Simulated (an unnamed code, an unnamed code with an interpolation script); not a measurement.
Rows from a G0W0 calculation on Na2H4Pt (I4/mmm) (unnamed code; G0W0 on LDA, plane waves, PAW; PAW set soft_1; 4×4×4 mesh, 393 empty bands, screening to 150 eV, PAW set soft_1 files), in eV. Spin-orbit coupling is left out.

```
row                         k  band   start       Σx  Σc at the solution      Vxc
  A  (-0.500, -0.500, -0.500)    v4   1.235  -15.829               2.364  -12.096
  B  (-0.500, -0.500, -0.500)    v7  -2.153  -25.333               3.873  -20.466
  C  (-0.500, -0.500, -0.500)    c1   4.291   -5.103              -2.875   -8.681
  D  (-0.500, -0.500, -0.500)    v6   0.917  -27.270               3.824  -22.407
  E  (-0.500, -0.500, -0.500)    v2   1.792  -29.240               3.901  -24.338
  F  (-0.500, -0.500, -0.500)    v1   2.290  -24.565               2.717  -20.856
```

**Question.** Give the quasiparticle energies and the shift of each level.

The quasiparticle equation reads E = start + Σx + Σc(E) − Vxc.

```csv
row,E (eV),shift (eV)
A,-0.133,−1.369
B,-3.148,−0.995
C,4.994,+0.703
D,-0.122,−1.039
E,0.790,−1.002
F,1.297,−0.993
```

The gap over the computed points goes from 2.00 eV to 3.70 eV.

Limits: not at the basis limit; no spin polarisation; d states lean on the start; no spin-orbit coupling.

Measured cost: 2 min on 8 threads of AMD EPYC 7B13 (Zen 3), shared host (unnamed code, G0W0, LDA, Na2H4Pt, 7 atoms, k-mesh 4×4×4, cutoff 420 eV, 393 empty bands, screening cutoff 150 eV, contour deformation).

[Paths, hosts, dates, memory and timing lines, banners, echoed tables and standing remarks are left out of the program output.]

[Logs are printed without paths, hosts, clocks, repeated set-up lines and the standing remarks that a program may print on its own settings, such as how far it seeks lower states.]

[Runs of the session that timed out or met a known fault of the program may be left out.]

[Hosts, paths, dates, database ids (printed as entryN), source tags and the programs' standing remarks are cut or masked in the printed files.]
